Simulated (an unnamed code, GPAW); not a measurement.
# Optical response of a layer of MoSeS (model structure), part 2 of 2

Aim: how much light one layer of MoSeS (model structure) absorbs, and at which energies. The cell was made here by substitution or stacking, whether or not such a phase is known. The cell is first relaxed with the unnamed code.

GPAW 26.7.0; DFT, LDA, plane-wave PAW (GPAW data sets), scalar-relativistic, RPA, optical limit.

So far: The starting structure; Relaxation.

**3. Ground state**

The self-consistent density comes first; it also tells whether there is a gap, which decides the occupations and the need for a Drude term.

This step: DFT, LDA, plane-wave PAW (GPAW data sets), scalar-relativistic, ground state (GPAW 26.7.0).

The cell differs from the one that the last finished run ended in (c 30.191 → 19.081 Å).

gs.py

```python
from ase import Atoms
from ase.dft.bandgap import bandgap
from gpaw import GPAW, PW, FermiDirac

atoms = Atoms(['Mo', 'Se', 'S'],
              cell=[[3.181672250579, 0.000000000000, 0.000000000000],
                    [1.590836125290, 2.755408995518, 0.000000000000],
                    [0.000000000000, 0.000000000000, 19.081150000000]],
              scaled_positions=[[0.666666666667, 0.666666666667, 0.495511252500],
                                [1.000000000000, 1.000000000000, 0.584070136700],
                                [1.000000000000, 1.000000000000, 0.415929863300]],
              pbc=[True, True, False])
atoms.calc = GPAW(mode=PW(500), xc='LDA', kpts={'size': (8, 8, 1), 'gamma': True},
                  occupations=FermiDirac(0.05), maxiter=150, txt='gs.txt')
print('energy (eV)', atoms.get_potential_energy())
print('Fermi level (eV)', atoms.calc.get_fermi_level())
print('valence electrons', atoms.calc.get_number_of_electrons())
print('gap (eV)', bandgap(atoms.calc, output=None)[0])
print('direct gap (eV)', bandgap(atoms.calc, direct=True, output=None)[0])
atoms.calc.write('gs.gpw')
```

Launch:

```
$ OMP_NUM_THREADS=1 python gs.py
```

Numbers of over 12 decimals in the logs are rounded to 6 here.

What it wrote:

```text
__  _  _
 | _ |_)|_||  |
 |__||  | ||/\| - 26.7.0

Versions:
  Python: 3.12.14
  ASE:    3.29.0
  Numpy:  2.5.5
  Scipy:  1.18.1
  Libxc:  7.0.0

Input parameters:
  mode=PW(ecut=500.0),
  kpts=MonkhorstPack(size=(8, 8, 1), gamma=True),
  maxiter=150,
  occupations=Occupations(name='fermi-dirac', width=0.05, fixmagmom=False),
  xc=XC(name='LDA')

Diagonalizing LCAO Hamiltonian
Converting LCAO to pw mode

            Se

       Mo

            S

Atoms  # Å, Bohr magnetons
|   | symbol |        x |        y |         z |    initial magnetic moments |
| 0 |     Mo | 3.181672 | 1.836939 |  9.454925 | ( 0.0000,  0.0000,  0.0000) |
| 1 |     Se | 4.772508 | 2.755409 | 11.144730 | ( 0.0000,  0.0000,  0.0000) |
| 2 |      S | 4.772508 | 2.755409 |  7.936420 | ( 0.0000,  0.0000,  0.0000) |

Unit cell  # Å
| periodic |        x |        y |         z |   lengths |    angles |
|      yes | 3.181672 | 0.000000 |  0.000000 |  3.181672 | 90.000000 |
|      yes | 1.590836 | 2.755409 |  0.000000 |  3.181672 | 90.000000 |
|       no | 0.000000 | 0.000000 | 19.081150 | 19.081150 | 60.000000 |

Number of symmetries: 6
Symmetry operations  # r_c * U_cc + t_c -> r_c
|   | kind |            matrix            |
| 0 |  E   |  1, 0, 0,  0, 1, 0,  0, 0, 1 |
| 1 |  σ   |  1,-1, 0,  0,-1, 0,  0, 0, 1 |
| 2 |  σ   |  0, 1, 0,  1, 0, 0,  0, 0, 1 |
| 3 |  C3  |  0,-1, 0,  1,-1, 0,  0, 0, 1 |
| 4 |  C3  | -1, 1, 0, -1, 0, 0,  0, 0, 1 |
| 5 |  σ   | -1, 0, 0, -1, 1, 0,  0, 0, 1 |

BZ-sampling:
  Number of BZ points: 64
  Number of IBZ points: 10

  Monkhorst-Pack size: [8, 8, 1]
  Monkhorst-Pack shift: [0.0625, 0.0625, 0.0]

K-points  # in reciprocal-cell coordinates
|   |                                coordinates |     weight |
| 0 | (  0.00000000,   0.00000000,   0.00000000) | 0.01562500 |
| 1 | (  0.12500000,   0.12500000,   0.00000000) | 0.09375000 |
| 2 | (  0.25000000,   0.12500000,   0.00000000) | 0.09375000 |
| 3 | (  0.25000000,   0.25000000,   0.00000000) | 0.09375000 |
| 4 | (  0.37500000,  -0.25000000,   0.00000000) | 0.09375000 |
| 5 | (  0.37500000,   0.25000000,   0.00000000) | 0.18750000 |
| 6 | (  0.37500000,   0.37500000,   0.00000000) | 0.09375000 |
| 7 | (  0.50000000,   0.25000000,   0.00000000) | 0.09375000 |
| 8 | (  0.50000000,   0.37500000,   0.00000000) | 0.18750000 |
| 9 | (  0.50000000,   0.50000000,   0.00000000) | 0.04687500 |

Plane wave coefficients: 4260
Cutoff: 500.0 eV

Spin-components: 1 (collinear spins)
Bands:           20
Projectors:      16
Spin-degeneracy: 2
Datatype:        complex128

Parallelization:
  kpt:    1
  domain: 1
  band:   1

Density:
  Valence electrons: 26.0
  Components: 1
  Grid points: [ 18  18 100]
  Charge: 0.0  # |e|

Potential:
  Grid points: [ 18  18 100]

species:
  Mo:
    name:    Molybdenum
    id:
    Z:       42.0
    valence: 14
    core:    28
    charge:  0.0  # [|e|]
    compensation charges:
      type: gauss
      rc: 0.38  # [Å]
      lmax: 2
    cutoffs:
      filter: 2.16  # [Å]
      core: 1.42  # [Å]
    projectors
    | kind |    occ | energy [eV] | rcut [Å] |
    |   4s |  2.000 |     -64.384 |    1.238 |
    |   5s |  1.000 |      -4.319 |    1.238 |
    |   4p |  6.000 |     -38.595 |    1.296 |
    |   5p |  0.000 |      -1.161 |    1.296 |
    |   4d |  5.000 |      -3.933 |    1.296 |
    |    d |        |      23.278 |    1.296 |

    Using partial waves for Mo as LCAO basis

  Se:
    name:    Selenium
    id:
    Z:       34.0
    valence: 6
    core:    28
    charge:  0.0  # [|e|]
    compensation charges:
      type: gauss
      rc: 0.27  # [Å]
      lmax: 2
    cutoffs:
      filter: 1.77  # [Å]
      core: 2.67  # [Å]
    projectors
    | kind |    occ | energy [eV] | rcut [Å] |
    |   4s |  2.000 |     -17.472 |    0.847 |
    |   4p |  4.000 |      -6.656 |    1.005 |
    |    s |        |       9.739 |    0.847 |
    |    p |        |      20.555 |    1.005 |
    |    d |        |       0.000 |    0.847 |

    Using partial waves for Se as LCAO basis

  S:
    name:    Sulfur
    id:
    Z:       16.0
    valence: 6
    core:    10
    charge:  0.0  # [|e|]
    compensation charges:
      type: gauss
      rc: 0.24  # [Å]
      lmax: 2
    cutoffs:
      filter: 1.77  # [Å]
      core: 1.66  # [Å]
    projectors
    | kind |    occ | energy [eV] | rcut [Å] |
    |   3s |  2.000 |     -17.278 |    0.974 |
    |   3p |  4.000 |      -7.106 |    0.979 |
    |    s |        |       9.933 |    0.974 |
    |    p |        |      20.105 |    0.979 |
    |    d |        |       0.000 |    0.900 |

    Using partial waves for S as LCAO basis

Reference energy: -186861.570622  # eV

eigensolver:
  PPCG
  Converge bands: occupied
  niter=2

density mixing:
  MSR1-Mixer
  Pratt-step length: 0.05
  Maximum mixing coefficient: 0.75
  Old densities: 10
  SVD Regularization: 0.005
  Good broyden scale: 1.0
  Trust region scale: 1.0
  Backstep threshold: 4.0
  History deletion threshold: 6.0
  Fourier metric: weight=20.0, sigma=0.015

occupation numbers:
  Fermi-Dirac:
    width: 0.0500  # eV

poisson solver:
  ecut: 4000.0  # eV

xc functional:
  name: None

convergence criteria:
- Maximum [total energy] change in last 3 cyles: 0.0005 eV / valence electron
- Maximum integral of absolute [dens]ity change: 0.0001 electrons / valence electron
- Maximum integral of absolute [eigenst]ate change: 4e-08 eV^2 / valence electron
maximum number of iterations: 150

SCF iterations
|iter     |      energy | eigst |  dens |
|iter:   1||  -25.165616 | +0.32 |       |
|iter:   2||  -24.767395 | -1.32 | -1.02 |
|iter:   3||  -23.860427 | -1.09 | -1.08 |
|iter:   4||  -23.856034 | -1.78 | -1.52 |
|iter:   5||  -23.817715 | -2.09 | -1.75 |
|iter:   6||  -23.805897 | -2.80 | -1.95 |
|iter:   7||  -23.803852 | -3.48 | -2.42 |
|iter:   8||  -23.803821c| -4.93 | -3.04 |
|iter:   9||  -23.803820c| -5.67 | -3.56 |
|iter:  10||  -23.803820c| -6.56 | -4.34c|
|iter:  11||  -23.803821c| -7.23 | -4.89c|
|iter:  12||  -23.803821c| -7.68c| -5.46c|

Converged in 12 steps
Energy contributions relative to reference atoms: (reference = -186861.570622)

Energy contributions:
  Kinetic:           6.847713
  Coulomb:         -11.326273
  Zero:             -0.221382
  External:          0.000000
  Xc:              -19.103879
  Entropy:          -0.000000
  Spinorbit:         0.000000
  ----------------------------
  Free energy:     -23.803821
  Extrapolated:    -23.803821

dipole moment: (13.860248, -17.324010, 0.048764)  # |e|*Ang

Fermi level: -0.497
Eigenvalues  # (at kpt = [0.000, 0.000, 0.000])
| band index |      eig [eV] | occ [0-2] |
|          0 |       -61.969 |     2.000 |
|        ... |               |           |
|          5 |       -14.387 |     2.000 |
|          6 |        -7.013 |     2.000 |
|          7 |        -3.817 |     2.000 |
|          8 |        -3.817 |     2.000 |
|          9 |        -3.376 |     2.000 |
|         10 |        -2.495 |     2.000 |
|         11 |        -2.495 |     2.000 |
|         12 |        -1.453 |     2.000 |
|         13 |         1.668 |     0.000 |
|         14 |         1.668 |     0.000 |
|         15 |         2.043 |     0.000 |
|         16 |         2.043 |     0.000 |
|         17 |         3.696 |     0.000 |
|         18 |         4.343 |     0.000 |
|         19 |         4.738 |     0.000 |

Gap: 1.946 eV
Transition (v -> c):
  (s=0, k=0, n=12, [0.00, 0.00, 0.00]) -> (s=0, k=5, n=13, [0.38, 0.25, 0.00])
Direct/indirect transitions are different
Direct gap: 1.999 eV
Transition at: (s=0, k=4, n=12, [0.38, -0.25, 0.00])
vacuum-level: 4.534  # V

--- standard output ---
energy (eV) -23.803821
Fermi level (eV) -0.496840
valence electrons 26.0
gap (eV) 1.945980
direct gap (eV) 1.999239
```

Read-outs, printed or worked out from the files:

| Quantity | Value |
| --- | --- |
| energy | -23.80 eV |
| Fermi energy | -0.4968 eV |
| gap on the k-mesh | 1.946 eV |
| direct gap on the mesh | 1.999 eV |
| electrons | 26 |

There is a gap, 1.95 eV on this mesh (points off the mesh can give less), so no carriers' term is needed.

**4. Bands for the response**

At the fixed density, many empty bands are solved on the mesh of the response, since the spectrum sums over them.

This step: DFT, LDA, plane-wave PAW (GPAW data sets), scalar-relativistic, bands at fixed density (GPAW 26.7.0).

nscf.py

```python
from ase.dft.bandgap import bandgap
from gpaw import GPAW, FermiDirac

calc = GPAW('gs.gpw').fixed_density(kpts={'size': (24, 24, 1), 'gamma': True}, nbands=51, convergence={'bands': 45},
                                    occupations=FermiDirac(0.001), txt='nscf.txt')
print('gap (eV)', bandgap(calc, output=None)[0])
print('direct gap (eV)', bandgap(calc, direct=True, output=None)[0])
print('top band over the Fermi level (eV)', min(calc.get_eigenvalues(kpt=k)[44] for k in range(len(calc.get_ibz_k_points()))) - calc.get_fermi_level())
calc.write('full.gpw', mode='all')
```

Launch:

```
$ OMP_NUM_THREADS=1 python nscf.py
```

What it wrote:

```text
Diagonalizing LCAO Hamiltonian
Converting LCAO to pw mode
convergence criteria:
- Maximum integral of absolute [eigenst]ate change: 4e-08 eV^2 / valence electron
maximum number of iterations: 150

SCF iterations
|iter     |      energy | eigst |  dens |
|iter:   1||             | +3.43 |       |
|iter:   2||             | +2.08 |       |
|iter:   3||             | +1.18 |       |
|iter:   4||             | +0.20 |       |
|iter:   5||             | -0.67 |       |
|iter:   6||             | -1.53 |       |
|iter:   7||             | -2.33 |       |
|iter:   8||             | -3.14 |       |
|iter:   9||             | -3.88 |       |
|iter:  10||             | -4.61 |       |
|iter:  11||             | -5.25 |       |
|iter:  12||             | -5.89 |       |
|iter:  13||             | -6.43 |       |
|iter:  14||             | -6.96 |       |
|iter:  15||             | -7.43c|       |
SCF steps: 15
  __  _  _
 | _ |_)|_||  |
 |__||  | ||/\| - 26.7.0

Versions:
  Python: 3.12.14
  ASE:    3.29.0
  Numpy:  2.5.5
  Scipy:  1.18.1
  Libxc:  7.0.0

Input parameters:
  mode=PW(ecut=500.0),
  convergence={'bands': 45},
  gpts=array([ 18,  18, 100]),
  kpts=MonkhorstPack(size=(24, 24, 1), gamma=True),
  maxiter=150,
  nbands=51,
  occupations=Occupations(name='fermi-dirac', width=0.001, fixmagmom=False),
  parallel={},
  xc=XC(name='LDA')

--- standard output ---
gap (eV) 1.736678
direct gap (eV) 1.736678
top band over the Fermi level (eV) 17.514162
```

Read-outs, printed or worked out from the files:

* gap on the k-mesh: 1.737 eV
* direct gap on the mesh: 1.737 eV

**5. Dielectric function, RPA**

Local fields let the induced charge screen the field inside the cell, which as a rule lowers ε, most along directions where the density is uneven.

This step: DFT, LDA, plane-wave PAW (GPAW data sets), scalar-relativistic, RPA, optical limit (GPAW 26.7.0).

df.py

```python
from gpaw.response.df import DielectricFunction

df = DielectricFunction('full.gpw', frequencies={'type': 'nonlinear', 'domega0': 0.03, 'omega2': 8},
                        ecut=50,
                        eta=0.2,
                        nbands=45,
                        truncation='2D',
                        txt='df.txt')
for direction in ['x', 'z']:
    df.get_polarizability(xc='RPA', direction=direction, filename=f'df_{direction}.csv')
```

Launch:

```
$ OMP_NUM_THREADS=1 python df.py
```

What it wrote:

```text
Using integrator: PointIntegrator
NonLinearFrequencyDescriptor(from 0.000 to 84.484 eV, 525 points)
Nonperiodic BCs:  [False False  True]
Using integrator: PointIntegrator
NonLinearFrequencyDescriptor(from 0.000 to 84.484 eV, 525 points)
Nonperiodic BCs:  [False False  True]

Calculating chi0 body with:
    Ground state adapter containing:
    Number of spins: 1
    Number of kpoints: 576
    Number of irreducible kpoints: 61
    Number of completely occupied states: 13
    Number of partially occupied states: 13

    Linear response parametrization:
    q_c: [0.0, 0.0, 0.0]
    Number of frequency points: 525
    Planewave cutoff: 50.0
    Number of bands: 45
    Number of planewaves: 125
    Broadening (eta): 0.2

Integrating chi0 body.

Symmetries of q_c:
    Direct symmetries (Uq -> q): 6
    Indirect symmetries (TUq -> q): 6
In total 12 allowed symmetries.

61 groups of equivalent kpoints. 89.409722% reduction.

Integral kind: spectral function

Calculating chi0 optical extensions with:
    Ground state adapter containing:
    Number of spins: 1
    Number of kpoints: 576
    Number of irreducible kpoints: 61
    Number of completely occupied states: 13
    Number of partially occupied states: 13

    Linear response parametrization:
    Number of frequency points: 525
    Planewave cutoff: 50.0
    Number of bands: 45
    Number of planewaves: 125
    Broadening (eta): 0.2
Integrating chi0 head and wings.

Symmetries of q_c:
    Direct symmetries (Uq -> q): 6
    Indirect symmetries (TUq -> q): 6
In total 12 allowed symmetries.

61 groups of equivalent kpoints. 89.409722% reduction.

Integral kind: spectral function wings
```

Numbers from this step:

| Quantity | Value |
| --- | --- |
| static polarisability along x | 6.585 Å |
| strongest absorbance peak | 3.185 eV |
| peak absorbance | 18.09 % |

Values under the direct gap are tails of Lorentzian lines. Absorbance of the free sheet, E ∥ x against photon energy; read off at these points:

```csv
photon energy (eV),"absorbance of the free sheet, E ∥ x (%)"
0.00,0
0.50,0.0403
1.00,0.205
1.50,0.841
2.00,3.64
2.50,10.3
3.00,16.5
3.18,18.1
3.50,16.5
4.00,16.1
4.50,14.4
5.00,13.5
5.50,11.9
6.00,12.6
6.33,13.3
6.50,12.7
7.00,8.61
7.50,7.71
8.00,6.98
8.50,7.86
9.00,7.58
9.50,8.75
10.00,11.2
10.50,13.1
11.00,11.8
11.50,10.5
12.00,9.61
12.50,8.03
13.00,8.21
13.50,7.95
14.00,6.70
14.50,7.02
15.00,6.21
15.50,5.96
16.00,5.41
16.50,4.54
17.00,4.34
```

Values under the direct gap are tails of Lorentzian lines. The Im polarisability per area by photon energy; read off at these points:

```csv
photon energy (eV),E ∥ x (Å),E ∥ z (Å)
0.0,0,0
1.0,0.322,6.7e-4
2.0,2.97,0.00176
3.0,10.5,0.00949
3.1,11.0,0.0106
4.0,7.59,0.0138
5.0,4.94,0.0208
6.0,3.78,0.0363
7.0,2.12,0.0526
8.0,1.48,0.0689
9.0,1.43,0.0930
10.0,1.98,0.0848
11.0,1.93,0.0977
12.0,1.40,0.116
13.0,1.08,0.131
14.0,0.807,0.154
15.0,0.695,0.180
16.0,0.563,0.202
17.0,0.419,0.238
```

Table of Re polarisability per area by photon energy:

```csv
photon energy (eV),E ∥ x (Å),E ∥ z (Å)
0.0,6.58,0.392
0.5,6.73,0.392
1.0,7.25,0.393
1.5,8.44,0.395
2.0,9.55,0.399
2.5,10.2,0.404
3.0,6.26,0.409
3.5,1.53,0.409
4.0,0.114,0.415
4.5,-1.26,0.419
5.0,-1.14,0.420
5.5,-0.970,0.431
6.0,-1.09,0.444
6.5,-1.87,0.443
7.0,-1.94,0.442
7.5,-1.24,0.447
8.0,-0.959,0.451
8.5,-0.528,0.457
9.0,-0.420,0.446
9.5,-0.210,0.445
10.0,-0.0569,0.453
10.5,-0.635,0.460
11.0,-1.000,0.474
11.5,-1.09,0.481
12.0,-1.17,0.479
12.5,-1.07,0.491
13.0,-0.989,0.501
13.5,-1.04,0.509
14.0,-0.950,0.525
14.5,-0.905,0.529
15.0,-0.897,0.552
15.5,-0.863,0.552
16.0,-0.837,0.565
16.5,-0.791,0.584
17.0,-0.649,0.601
```

The most distinct maxima of the absorbance of the free sheet, E ∥ x lie at 3.18 and 10.45 eV, the highest at 3.18 eV. 

**6. What came out**

```yaml
static_polarisability_along_x: 6.58 Å
strongest_absorbance_peak: 3.19 eV
peak_absorbance: 18.1 %
```

**Reading.** At this level (LDA, RPA) the MoSeS sheet has a static in-plane polarisability of 6.58 Å and absorbs 5.8 % of green light at normal incidence. In the base run the highest peak of the absorbance is 18.1 % of normally incident light, at 3.19 eV (E ∥ x, up to 17 eV). On the mesh the gap is 1.74 eV and the least direct gap 1.74 eV. Excitons and phonon-assisted transitions are missing; LDA gaps are as a rule too small, which pulls the onset down and the polarisability up. The sum runs over mesh points, so small or evenly spaced maxima can still be ripples of the mesh. The curves end at 17 eV, about where the summed bands run out. GPAW gives the polarisability directly, with the Coulomb interaction cut off across the sheet. In this version of GPAW the matrix elements of the optical limit are incomplete, which can lower ε − 1 by up to a tenth where first-row anions or d states rule, and shift it by more in d metals.

[Machine, clock and banner lines and Python warnings are left out of the logs.]

[Logs are printed without paths, hosts, clocks, repeated set-up lines and the standing remarks that a program may print on its own settings, such as how far it seeks lower states.]

[Hosts, paths, dates, database ids (printed as entryN), source tags and the programs' standing remarks are cut or masked in the printed files.]
